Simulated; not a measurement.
# Band gap of GaGeTe (layers cut from the bulk crystal) from density functionals to GW, part 2 of 2

Which level of theory is worth its cost for the gap of GaGeTe (layers cut from the bulk crystal)?

Density functionals, hybrids and G0W0, plane waves, PAW. Known limits of the many-body steps: not at the basis limit; coarse mesh for a sheet; no spin-orbit coupling.

So far. Step 4 (r2SCAN on the 6×6×1 mesh): The gap stands +0.30 eV against PBE. Step 5 (HSE06 on the 3×3×1 mesh): The gap stands +0.73 eV against PBE.

## Step 6: PBE0 on the 3×3×1 mesh

PBE0 keeps its quarter of exact exchange at all distances, which suits crystals with ε∞ near 4 best.

This step: DFT, PBE0, plane waves, PAW; PAW set soft_1.

input.yaml

```yaml
crystal:
  lattice:
    - [4.0721207881, 0.0, 0.0]
    - [-2.0360603941, 3.5265600498, 0.0]
    - [0.0, 0.0, 39.7]
  atoms:
    - { symbol: Te, position: [0.8863649167, 0.7727298333, 0.396238935] }
    - { symbol: Ga, position: [0.21969825, 0.4393965, 0.4283536047] }
    - { symbol: Ge, position: [0.21969825, 0.4393965, 0.4898808998] }
    - { symbol: Ge, position: [0.5530315833, 0.1060631667, 0.5101191002] }
    - { symbol: Ga, position: [0.5530315833, 0.1060631667, 0.5716463953] }
    - { symbol: Te, position: [0.8863649167, 0.7727298333, 0.603761065] }
  periodic: [true, true, false]
kpoints:
  mp_grid: { grid: [3, 3, 1] }
  band_path:
    path:
      - [0.0, 0.0, 0.0]
      - [0.5, 0.0, 0.0]
      - [0.3333333333, 0.3333333333, 0.0]
      - [0.1, 0.0, 0.0]
    npoints: 1
hamiltonian:
  xc: pbe0
  pseudopotentials: { kind: paw, paw: { folder: soft_1 } }
scf:
  occupations: { method: fixed }
  n_extra_bands: 6
output:
  eigenvalues: true
  write_density: true
  write_potential: true
  elf: true
  volumetric_format: npy
```

Command:

```bash
$ dft run input.yaml --threads 4 --pin off --max-ram 17510MiB --backend cpu --events-out ev --progress --plain --runs-dir out
```

Numbers of over 12 decimals in the logs are rounded to 6 here.

Output:

```text
[...]
Crystal: 6 atoms, lattice volume = 570.115 Å³
Basis set: ecut = 420 eV, 11125 PW (Γ)
Bands: 49, of which v1, the nominal top of the filled ones, is band 43 counted from 1 (42 counted from 0)
Symmetry: 12 space group operations
[...]
k-points: 3 of 9
[...]
SCF iter   8: F=-30116.760396 eV  HF=-30116.760401 eV  |F-HF|=5.01e-6  |Δ(HF+E_count)|=   3.55e-5  Δρ=3.24e-5  dr2=7.42e-6  ethr=2.49e-7  ⟨swp⟩=4.3  Hψ=450  notcnv=0
[...]
Internal energy: -30126.932383 eV  (E = F + TS)
E sigma→0 (E₀):  -30126.932383 eV
Fermi energy:    -5.703659 eV
[...]
--- Band table (eV) ---
  k-point 0: bands = [... 39 lower, -6.4040, -5.8586, -5.8586, -5.7037, -3.3823, -2.7399, -2.1054, -1.0716, ... 2 higher]
  k-point 1: bands = [... 39 lower, -7.6287, -7.5543, -6.9684, -6.5441, -2.9647, -2.4827, -2.0095, -1.6086, ... 2 higher]
  k-point 2: bands = [... 39 lower, -7.9029, -7.9029, -7.8565, -7.5040, -2.2585, -2.2585, -1.0188, -0.5151, ... 2 higher]
  the weakly bound empty levels are not read free of the cell's end (exact_exchange)
[key lines of the parts left out:]
Free energy (F): -30126.932383 eV
```

Wall time 2.2 min (4 threads of Arm Neoverse V1, shared host); peak memory 4.9 GiB.

Numbers from this step:

| Item | Value |
| --- | --- |
| gap | 2.278 eV |
| valence top at | k = (0.100, 0.000, 0.000) |
| conduction bottom at | Γ |
| least direct gap | 2.321 eV |
| ionisation potential (top face) | 5.660 eV |
| electron affinity (top face) | 3.382 eV |

The gap stands +1.37 eV against PBE.

## Step 7: G0W0@PBE, 6×6×1 mesh, 678 empty bands, screening to 65 eV, PAW set soft_1 files

Now the one-shot GW correction: screening in the RPA, then the self-energy of the levels asked for. This step takes PAW set soft_1 files.

This step: G0W0 on PBE, plane waves, PAW; PAW set soft_1.

Changes to input.yaml since step 6:

```diff
@@ -14,12 +14,5 @@
 kpoints:
-  mp_grid: { grid: [3, 3, 1] }
-  band_path:
-    path:
-      - [0.0, 0.0, 0.0]
-      - [0.5, 0.0, 0.0]
-      - [0.3333333333, 0.3333333333, 0.0]
-      - [0.1, 0.0, 0.0]
-    npoints: 1
+  mp_grid: { grid: [6, 6, 1] }
 hamiltonian:
-  xc: pbe0
+  xc: pbe
   pseudopotentials: { kind: paw, paw: { folder: soft_1 } }
@@ -27,8 +20,8 @@
   occupations: { method: fixed }
-  n_extra_bands: 6
-output:
-  eigenvalues: true
-  write_density: true
-  write_potential: true
-  elf: true
-  volumetric_format: npy
+  convergence: { dr2_threshold: 1.0e-10 }
+gw:
+  n_empty_bands: 678
+  ecut_chi: 65.0
+  qp_bands: [v2, c2]
+  qp_kpoints: band_edges
+  screening: { model: contour_deformation }
```

Output:

```text
[...]
Crystal: 6 atoms, lattice volume = 570.115 Å³
Basis set: ecut = 420 eV, 11125 PW (Γ)
Bands: 52, of which v1, the nominal top of the filled ones, is band 43 counted from 1 (42 counted from 0)
Symmetry: 12 space group operations
[...]
k-points: 7 of 36
[...]
1    45     -2.6040    -8.9938    -3.5293   -12.8508  0.7243    -2.2692    -2.2763  root
[...]
6    42     -6.8847   -15.1098     2.0237   -12.5814  0.6794    -7.4106    -7.3893  root
     6    43     -6.5762   -15.3623     1.9059   -12.9753  0.6937    -7.0769    -7.0572  root
     6    44     -2.8604    -8.1433    -3.4545   -11.8717  0.7293    -2.5816    -2.5865  root
     6    45     -2.8604    -8.1433    -3.4545   -11.8717  0.7293    -2.5816    -2.5865  root
[key lines of the parts left out:]
SCF converged after 13 iterations
Free energy (F): -30117.551854 eV
Fermi energy:    -5.061956 eV
```

Run time: 12 min. Hardware: 4 threads; peak memory 6.4 GiB.

This step gave:

```yaml
bands_summed: 721
plane_waves_in_the_screening_matrix: 707
g0w0_gap_on_the_mesh: 1.727 eV
k_of_the_valence_top: 0, 0, 0
k_of_the_conduction_bottom: 0, 0, 0
starting_gap_on_the_mesh: 0.9719 eV
least_direct_g0w0_gap_on_the_computed_points: 1.727 eV
```

The gap on the mesh goes from 0.97 eV to 1.73 eV, a correction of +0.75 eV. Between the two edge states, bare exchange in place of the xc potential would open the gap by 4.73 eV, and correlation takes back 3.98 eV. The start differs from the 0.91 eV found before because this mesh misses an edge.

## Step 8: All levels together

Times are wall times on 4 threads of Arm Neoverse V1, shared host, good to a factor of about two. G0W0 rows are gaps on the mesh, lowered by the amount that the mesh misses the start's edges, a rough step that assumes the same correction there, and left as they are where G0W0 moved an edge. Each GW time includes its own self-consistent start, and the row with a band path holds that path's cost.

```tsv
level	mesh	empty bands, cutoff	gap (eV)	least direct gap (eV)	time
PBE	6×6×1	-	0.91	0.97	10 s
PBE+SOC	6×6×1	-	0.81	0.82	2.8 min
r2SCAN	6×6×1	-	1.21	1.25	18 s
HSE06	3×3×1	-	1.64	1.67	2.2 min
PBE0	3×3×1	-	2.28	2.32	2.2 min
G0W0@PBE	6×6×1	678, 65 eV	1.66	-	12 min
```

## Step 9: What came out

```yaml
pbe: 0.91 eV
pbe_soc: 0.81 eV
r2scan: 1.21 eV
hse06: 1.64 eV
pbe0: 2.28 eV
g0w0_pbe: 1.66 eV (721 bands)
how_g0w0_is_read: gap on the mesh, lowered by the amount that the mesh misses the start's edges, a rough step that assumes the same correction there
known_limits: not at the basis limit; coarse mesh for a sheet; no spin-orbit coupling
```

**Reading.** The lowest rung within 0.25 eV of G0W0@PBE is HSE06 (1.64 eV). Of the functionals, HSE06 lies nearest G0W0@PBE (−0.02 eV), at 0.19 times its time. PBE0 lies 0.64 eV above HSE06, from the long-range exchange that HSE06 screens away. Spin-orbit coupling changes the PBE gap by −0.10 eV; only rows marked SOC hold it. Bands and cutoff are finite, so the gap is not at the basis limit. The miss can reach some tenths of an eV and take either sign; the mesh is an error of its own. The mesh in the plane is coarse for a sheet; gap and any exciton binding can still move on denser ones.

[Paths, hosts, dates, memory and timing lines, banners, echoed tables and standing remarks are left out of the program output.]

[Logs are printed without paths, hosts, clocks, repeated set-up lines and the standing remarks that a program may print on its own settings, such as how far it seeks lower states.]

[Runs of the session that timed out or met a known fault of the program may be left out.]

[Cells called generated may have been cut or substituted from an entry of the Crystallography Open Database or the Materials Project.]

[Hosts, paths, dates, database ids (printed as entryN), source tags and the programs' standing remarks are cut or masked in the printed files.]
